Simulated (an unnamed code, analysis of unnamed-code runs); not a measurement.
# MgAl2C2(001): segregation of N_C

Question: does neutral N_C prefer the (001) surface of MgAl2C2 or the inside, and by how much? The same defect is put at one site in each of several layers from the top towards the middle of one slab. Model: a cell of 90 host atoms with 1 C taken out and 1 N put in.

Method: plane-wave PAW DFT, PBE; a slab with vacuum, neutral defects, in the unnamed code.

### 1. The structure

The cell holds 90 atoms: 18 Mg, 36 Al, 35 C and 1 N. Cell: a = 10.172 Å, b = 10.172 Å, c = 23.000 Å, α = 90.0°, β = 90.0°, γ = 120.0°. It derives from MgAl2C2 (space group P-3m1), repeated 3×3×1. Vacuum lies along c. Nearest the centre at fractional (0.556, 0.446, 0.697): N49 at 0.00 Å, Al75 at 2.00 Å, Al35 at 2.00 Å, Al45 at 2.00 Å, Mg72 at 2.53 Å, Mg82 at 2.53 Å, Mg42 at 2.53 Å, C39 at 3.39 Å.

Coordinates:

```xyz
90
Lattice="10.1719 0.0000 0.0000 -5.0860 8.8092 0.0000 0.0000 0.0000 23.0000" Properties=species:S:1:pos:R:3
Mg   -0.0048    0.0105    8.5874
Mg   -0.0036    0.0105   14.4208
Al   -0.0043    1.9681   10.6274
Al    1.6903    0.9891    6.5700
Al   -0.0032    1.9679   16.4388
Al    1.6911    0.9892   12.3808
C     1.6909    0.9893   10.1662
C    -0.0052    1.9678    6.9826
C     1.6920    0.9891   16.0263
C    -0.0040    1.9681   12.8424
Mg   -1.7003    2.9467    8.5877
Mg   -1.6987    2.9467   14.4212
Al   -1.6997    4.9043   10.6278
Al   -0.0052    3.9254    6.5698
Al   -1.6988    4.9045   16.4386
Al   -0.0041    3.9256   12.3809
C    -0.0043    3.9257   10.1662
C    -1.7004    4.9043    6.9822
C    -0.0035    3.9255   16.0263
C    -1.6995    4.9044   12.8423
Mg   -3.3952    5.8832    8.5876
Mg   -3.3947    5.8830   14.4208
Al   -3.3950    7.8408   10.6274
Al   -1.7004    6.8619    6.5698
Al   -3.3941    7.8406   16.4386
Al   -1.6997    6.8620   12.3812
C    -1.6998    6.8619   10.1661
C    -3.3957    7.8407    6.9825
C    -1.6988    6.8620   16.0261
C    -3.3949    7.8408   12.8426
Mg    3.3861    0.0103    8.5875
Mg    3.3866    0.0105   14.4211
Al    3.3863    1.9680   10.6274
Al    5.0810    0.9891    6.5697
Al    3.3871    1.9681   16.4387
Al    5.0816    0.9891   12.3810
C     5.0815    0.9890   10.1661
C     3.3857    1.9678    6.9821
C     5.0826    0.9894   16.0262
C     3.3864    1.9680   12.8425
Mg    1.6905    2.9469    8.5874
Mg    1.6916    2.9468   14.4204
Al    1.6910    4.9044   10.6275
Al    3.3857    3.9253    6.5696
Al    1.6919    4.9044   16.4386
Al    3.3866    3.9256   12.3809
C     3.3864    3.9257   10.1661
C     1.6903    4.9040    6.9821
N     3.3872    3.9256   16.0262
C     1.6912    4.9044   12.8425
Mg   -0.0049    5.8830    8.5875
Mg   -0.0035    5.8833   14.4210
Al   -0.0045    7.8406   10.6276
Al    1.6904    6.8617    6.5699
Al   -0.0035    7.8409   16.4386
Al    1.6911    6.8619   12.3809
C     1.6909    6.8619   10.1659
C    -0.0050    7.8406    6.9820
C     1.6918    6.8620   16.0261
C    -0.0043    7.8406   12.8423
Mg    6.7763    0.0100    8.5878
Mg    6.7777    0.0104   14.4206
Al    6.7769    1.9678   10.6277
Al    8.4714    0.9889    6.5701
Al    6.7780    1.9680   16.4387
Al    8.4726    0.9891   12.3809
C     8.4724    0.9891   10.1663
C     6.7762    1.9679    6.9823
C     8.4734    0.9893   16.0262
C     6.7771    1.9677   12.8424
Mg    5.0815    2.9466    8.5875
Mg    5.0823    2.9466   14.4213
Al    5.0819    4.9042   10.6276
Al    6.7763    3.9255    6.5698
Al    5.0825    4.9043   16.4386
Al    6.7772    3.9253   12.3812
C     6.7771    3.9253   10.1661
C     5.0810    4.9042    6.9821
C     6.7778    3.9256   16.0260
C     5.0820    4.9043   12.8424
Mg    3.3861    5.8828    8.5877
Mg    3.3868    5.8833   14.4210
Al    3.3863    7.8406   10.6274
Al    5.0809    6.8618    6.5699
Al    3.3872    7.8408   16.4385
Al    5.0818    6.8619   12.3809
C     5.0817    6.8618   10.1662
C     3.3856    7.8405    6.9824
C     5.0825    6.8619   16.0259
C     3.3864    7.8407   12.8424
```

The cell's shortest repeat is 10.2 Å.

### 2. The clean slab

The slab is cut stoichiometric, symmetric and without a dipole, at the in-plane lattice of the database's bulk structure, and all its atoms relax. Miller indices refer to pymatgen's conventional standard cell, whose axes can be ordered otherwise than in the space-group symbol.

slab/input.yaml

```yaml
crystal:
  lattice:
    - [3.390646, 0.0, 0.0]
    - [-1.695323, 2.936386, 0.0]
    - [0.0, 0.0, 23.0]
  atoms:
    - { symbol: Mg, position: [0.0, 0.0, 0.3733975] }
    - { symbol: Mg, position: [0.0, 0.0, 0.6266025] }
    - { symbol: Al, position: [0.3333333, 0.6666667, 0.4620215] }
    - { symbol: Al, position: [0.6666667, 0.3333333, 0.2847734] }
    - { symbol: Al, position: [0.3333333, 0.6666667, 0.7152266] }
    - { symbol: Al, position: [0.6666667, 0.3333333, 0.5379785] }
    - { symbol: C, position: [0.6666667, 0.3333333, 0.4417831] }
    - { symbol: C, position: [0.3333333, 0.6666667, 0.3050119] }
    - { symbol: C, position: [0.6666667, 0.3333333, 0.6949881] }
    - { symbol: C, position: [0.3333333, 0.6666667, 0.5582169] }
basis:
  ecutwfc: 420
  xc_grid: 2
hamiltonian:
  xc: pbe
kpoints:
  mp_grid: { grid: [6, 6, 1] }
scf:
  occupations: { method: fermi_dirac, width: 0.01 }
  max_iter: 100
relax:
  f_tol: 0.01
  max_steps: 100
  random_displacement: { amplitude: 0.03, seed: 8813 }
output:
  forces: true
  eigenvalues: true
```

Launch:

```
dft run input.yaml --threads 4 --pin off --max-ram 18841MiB --backend cpu --events-out ev --progress --plain --runs-dir out
```

Numbers of over 12 decimals in the logs are rounded to 6 here.

What it wrote:

```text
[... repeated set-up lines and file paths are left out, and long positions are rounded to six places ...]
The last accepted step is kept in <dir> (removed where the run ends without a failure and the disk answers)
Engine: dft, aarch64-unknown-linux-gnu
Pseudopotentials: kind: paw
Pseudopotential: Mg, paw, valence charge 10, recommended cutoff 420 eV (normal), Mg.paw
Pseudopotential: Al, paw, valence charge 3, recommended cutoff 420 eV (normal), Al.paw
Pseudopotential: C, paw, valence charge 4, recommended cutoff 420 eV (normal), C.paw
Functional definition: PBE
  parameter kappa = 0.804
  parameter beta = 0.066725
  exchange = pbe_x(kappa = kappa, mu = beta*pi^2/3)
  correlation = pbe_c(beta = beta)
Crystal: 10 atoms, lattice volume = 228.994 Å³
Basis set: ecut = 420 eV, 4505 PW (Γ), exchange–correlation on 48×48×320 points (8 copies of the dense FFT grid, shifted against one another)
Bands: 34, of which v1, the nominal top of the filled ones, is band 24 counted from 1 (23 counted from 0)
Symmetry: 1 space group operations
k-points: 20 of 36 (time reversal used)
Non-local potential: Mg, projectors of the file, l = 0: 3, l = 1: 2, l = 2: 1
Non-local potential: Al, projectors of the file, l = 0: 2, l = 1: 2, l = 2: 1
Non-local potential: C, projectors of the file, l = 0: 2, l = 1: 2, l = 2: 1
PAW form: soft (Blöchl's): semilocal exchange-correlation on the pseudo side does not see the compensation charge
PAW one-centre angular grid: Mg, 110 points (default); XC on 64 Gauss nodes
PAW one-centre angular grid: Al, 110 points (default); XC on 64 Gauss nodes
PAW one-centre angular grid: C, 110 points (default); XC on 64 Gauss nodes
Initial density: superposition of atomic densities (neutral atoms: chi_scale 0, normalization atom), corrected by the library's trained network
Initial wavefunctions: pseudopotential atomic-orbital guess
Functional: x = pbe(κ = 0.804, μ = 0.219515), c = pbe(β = 0.066725)
SCF iter   1: F=—  HF=-7000.434992 eV  |F-HF|=—  |Δ(HF+E_count)|=         —  Δρ=2.23e-3  dr2=1.27e-1  ethr=1.77e-3  ⟨swp⟩=8.2  Hψ=3694  notcnv=0
preconditioner: auto → none  [insulator: Δε(μ)=1.281 eV  Ē_g=9.014 eV  σ=0.010 eV  W_gap=1.00  n_scr=14 (ndim 8)  ℏωp=13.9 eV  f_vac=0.410  D(μ)=0.00/eV (n_scr^D=0)  ε∞_Penn≈3.4]
SCF iter   2: F=—  HF=-7000.505498 eV  |F-HF|=—  |Δ(HF+E_count)|=   7.05e-2  Δρ=4.37e-3  dr2=6.27e-1  ethr=2.64e-4  ⟨swp⟩=4.2  Hψ=1323  notcnv=0  defer=68  recentre
SCF iter   3: F=—  HF=-7000.417203 eV  |F-HF|=—  |Δ(HF+E_count)|=   8.83e-2  Δρ=1.15e-3  dr2=8.79e-3  ethr=2.64e-4  ⟨swp⟩=3.6  Hψ=1254  notcnv=0  defer=39
SCF iter   4: F=—  HF=-7000.417154 eV  |F-HF|=—  |Δ(HF+E_count)|=   4.86e-5  Δρ=5.23e-4  dr2=1.26e-3  ethr=1.83e-5  ⟨swp⟩=3.4  Hψ=1178  notcnv=0  defer=39
[...]
relax step   1: F+E_penalty+E_count = -7000.41709580 eV  Δ(F+E_penalty+E_count) = +0.000e0 eV  max|allowed force component| = 5.762e-1 eV/Å  Δτ_max = 0.0000 Å  (9 SCF iters, dr2 threshold 2.50e-6 eV, accepted)
[...]
relax step   2: F+E_penalty+E_count = -7000.47316849 eV  Δ(F+E_penalty+E_count) = -5.607e-2 eV  max|allowed force component| = 3.235e-1 eV/Å  Δτ_max = 0.0563 Å  (7 SCF iters, dr2 threshold 2.07e-5 eV, accepted)
[...]
relax step   4: F+E_penalty+E_count = -7000.48695319 eV  Δ(F+E_penalty+E_count) = -2.171e-4 eV  max|allowed force component| = 2.656e-3 eV/Å  Δτ_max = 0.0053 Å  (8 SCF iters, accepted)
SCF converged after 8 iterations
Free energy (F): -7000.486953 eV
Harris-Foulkes:  -7000.486953 eV  (|F-HF|=1.24e-9)
Internal energy: -7000.486953 eV  (E = F + TS)
E sigma→0 (E₀):  -7000.486953 eV
Fermi energy:    3.168981 eV
--- Per-component energies (eV) ---
  E_band       = -837.683561
  E_kinetic    = 600.324323
  E_local      = -24557.946284  (includes V_loc(G=0)·N_el)
  E_nonlocal   = 336.923789
  E_hartree    = 11655.206366
  E_xc         = -411.345535
  E_vxc        = -431.660288  (∫ρ·V_xc dr)
  E_paw        = -2850.212556  (= ΣΔE_a)
  E_vpaw       = -95.733890  (= ΣTr[D̂ρ^β])
  E_aug_tail   = 0.000010  (compensation charges beyond the density's cutoff)
  E_ewald      = 8226.562935
  E_smearing   = -0.000000  (= −TS)
  E_closure    = -0.000000  (closes the sum)
  Σ components = -7000.486953   (vs F -7000.486953, Δ=0.00e0)
--- Forces (eV/Å), atoms counted from 1 ---
  atom   1  Mg     0.00037468    -0.00020341     0.00243519
  atom   2  Mg    -0.00006636     0.00051113    -0.00265558
  atom   3  Al    -0.00012558     0.00002045    -0.00178206
  atom   4  Al     0.00010605    -0.00011021     0.00041967
  atom   5  Al     0.00014630     0.00020087     0.00002290
  atom   6  Al    -0.00000075     0.00009032     0.00166801
  atom   7  C     -0.00061890     0.00004847    -0.00169075
  atom   8  C      0.00024378    -0.00048112    -0.00198626
  atom   9  C     -0.00031964    -0.00020402     0.00257303
  atom  10  C      0.00026024     0.00012724     0.00099924
  max |Σ_I F_I| component: 3.40e-6 eV/Å
--- Band table (eV; the first three rows and the last of 20) ---
  k-point 0: bands = ["-72.7943", "-72.7939", "-39.5527", "-39.5523", [... 26 left out ...] "7.4452", "8.3638", "9.0610", "9.0613"]
  k-point 1: bands = ["-72.7941", "-72.7937", "-39.5523", "-39.5519", [... 26 left out ...] "7.7374", "8.0878", "8.3580", "8.8298"]
  [... further k-points left out ...]
--- Relaxed structure (4 steps of the walk, 4 accepted, 0 SCFs on fresh bases) ---
  F+E_penalty+E_count = -7000.48695319 eV   max|allowed force component| = 2.656e-3 eV/Å
  atoms:
    - { symbol: Mg, position: [0.000485, 0.003657, 0.373376] }
    - { symbol: Mg, position: [0.000490, 0.003351, 0.626993] }
    - { symbol: Al, position: [0.333862, 0.670174, 0.462081] }
    - { symbol: Al, position: [0.667156, 0.337083, 0.285660] }
    - { symbol: Al, position: [0.333853, 0.670031, 0.714702] }
    - { symbol: Al, position: [0.667174, 0.336794, 0.538294] }
    - { symbol: C, position: [0.667204, 0.336840, 0.442013] }
    - { symbol: C, position: [0.333823, 0.670423, 0.303595] }
    - { symbol: C, position: [0.667196, 0.336705, 0.696766] }
    - { symbol: C, position: [0.333836, 0.670125, 0.558363] }
```

The job ended after 16 s (4 threads of Arm Neoverse V1, shared host; peak memory 0.55 GiB).

Step by step:

| step | energy less that of the first step (eV) | largest force component (eV/Å) |
| --- | --- | --- |
| 1 | 0.0000 | 0.5762 |
| 2 | -0.0561 | 0.3235 |
| 3 | -0.0696 | 0.0353 |
| 4 | -0.0699 | 0.0027 |

The atoms that moved most (Å, from the sites as typed, ahead of the random displacement, the mean shift of all atoms taken out):

| atom | dx | dy | dz | length |
| --- | --- | --- | --- | --- |
| C8 | 0.000 | 0.001 | -0.037 | 0.037 |
| C9 | 0.000 | 0.000 | 0.037 | 0.037 |
| Al5 | 0.000 | 0.000 | -0.016 | 0.016 |
| Al4 | 0.000 | 0.001 | 0.016 | 0.016 |

With the common shift taken out, atoms move by up to 0.04 Å from the bulk-cut sites, and by up to 0.04 Å along the normal.

On a dense mesh the slab's energy differs by 2 meV an atom, so the sampling is kept; the layers are compared at one sampling, where most of this error should cancel, which was not tested.

### 3. Does the supercell reconstruct?

The clean supercell is relaxed from displaced atoms, since a reconstruction that only the larger cell allows would otherwise be counted to the defect.

pristine.relax/input.yaml

```yaml
crystal:
  lattice:
    - [10.171938, 0.0, 0.0]
    - [-5.085969, 8.809158, 0.0]
    - [0.0, 0.0, 23.0]
  atoms:
    - { symbol: Mg, position: [0.00016155, 0.00121887, 0.37337635] }
    - { symbol: Mg, position: [0.00016348, 0.00111711, 0.62699311] }
    - { symbol: Al, position: [0.11128718, 0.22339125, 0.46208073] }
    - { symbol: Al, position: [0.2223852, 0.11236114, 0.28565983] }
[... 80 atom lines left out ...]
    - { symbol: Al, position: [0.77795083, 0.89001019, 0.71470225] }
    - { symbol: Al, position: [0.88905816, 0.77893129, 0.53829399] }
    - { symbol: C, position: [0.88906808, 0.77894675, 0.44201331] }
    - { symbol: C, position: [0.77794113, 0.89014091, 0.30359462] }
    - { symbol: C, position: [0.88906519, 0.77890158, 0.69676584] }
    - { symbol: C, position: [0.77794548, 0.8900418, 0.55836321] }
basis:
  ecutwfc: 420
  xc_grid: 2
hamiltonian:
  xc: pbe
kpoints:
  mp_grid: { grid: [2, 2, 1] }
scf:
  occupations: { method: fermi_dirac, width: 0.01 }
  max_iter: 100
output:
  forces: true
relax:
  f_tol: 0.015
  max_steps: 80
  random_displacement: { amplitude: 0.05, seed: 8822 }
```

What it wrote:

```text
[...]
Crystal: 90 atoms, lattice volume = 2060.943 Å³
Basis set: ecut = 420 eV, 40121 PW (Γ), exchange–correlation on 144×144×320 points (8 copies of the dense FFT grid, shifted against one another)
Bands: 306, of which v1, the nominal top of the filled ones, is band 216 counted from 1 (215 counted from 0)
Symmetry: 1 space group operations
k-points: 4
[...]
SCF iter   1: F=—  HF=-63003.106283 eV  |F-HF|=—  |Δ(HF+E_count)|=         —  Δρ=2.08e-3  dr2=9.66e-1  ethr=1.77e-3  ⟨swp⟩=7.0  Hψ=5635  notcnv=0  defer=251
[...]
SCF iter   8: F=-63002.990120 eV  HF=-63002.990120 eV  |F-HF|=1.92e-7  |Δ(HF+E_count)|=   8.37e-7  Δρ=3.31e-6  dr2=5.44e-7  ethr=1.30e-9  ⟨swp⟩=4.0  Hψ=3192  notcnv=0
SCF 1 converged in 8 iterations: F = -63002.990120 eV  dr2 = 5.44e-7
[...]
- { symbol: C, position: [0.222873, 0.446507, 0.696700] }
    - { symbol: C, position: [0.111695, 0.557621, 0.558267] }
    - { symbol: Mg, position: [0.000552, 0.668740, 0.373283] }
    - { symbol: Mg, position: [0.000585, 0.668709, 0.626899] }
[...]
- { symbol: Mg, position: [0.333881, 0.002058, 0.373274] }
    - { symbol: Mg, position: [0.333945, 0.002083, 0.626910] }
[...]
- { symbol: Mg, position: [0.667209, 0.335377, 0.373275] }
    - { symbol: Mg, position: [0.667285, 0.335373, 0.626919] }
[...]
- { symbol: Mg, position: [0.667198, 0.668694, 0.373284] }
    - { symbol: Mg, position: [0.667294, 0.668747, 0.626905] }
    - { symbol: Al, position: [0.778340, 0.890938, 0.461969] }
    - { symbol: Al, position: [0.889380, 0.779828, 0.285555] }
    - { symbol: Al, position: [0.778442, 0.890962, 0.714622] }
    - { symbol: Al, position: [0.889473, 0.779841, 0.538207] }
    - { symbol: C, position: [0.889456, 0.779831, 0.441915] }
    - { symbol: C, position: [0.778263, 0.890927, 0.303489] }
    - { symbol: C, position: [0.889539, 0.779836, 0.696687] }
    - { symbol: C, position: [0.778352, 0.890945, 0.558273] }
[key lines of the parts left out:]
SCF converged after 7 iterations
Free energy (F): -63004.382584 eV
Fermi energy:    3.168972 eV
```

Elapsed: 2.9 min, on 4 threads; peak memory 10 GiB.

Atoms end at most 0.00 Å from the small cell's positions, so the small cell's structure is at least a local minimum.

[end of part 1 of 3]

[Logs are printed without paths, hosts, clocks, repeated set-up lines and the standing remarks that a program may print on its own settings, such as how far it seeks lower states.]

[Hosts, paths, dates, database ids (printed as entryN), source tags and the programs' standing remarks are cut or masked in the printed files.]

[Maps of the electrostatic potential energy from the unnamed code leave out the sawtooth potential of an applied field or a dipole correction, so their vacuum need not be flat.]
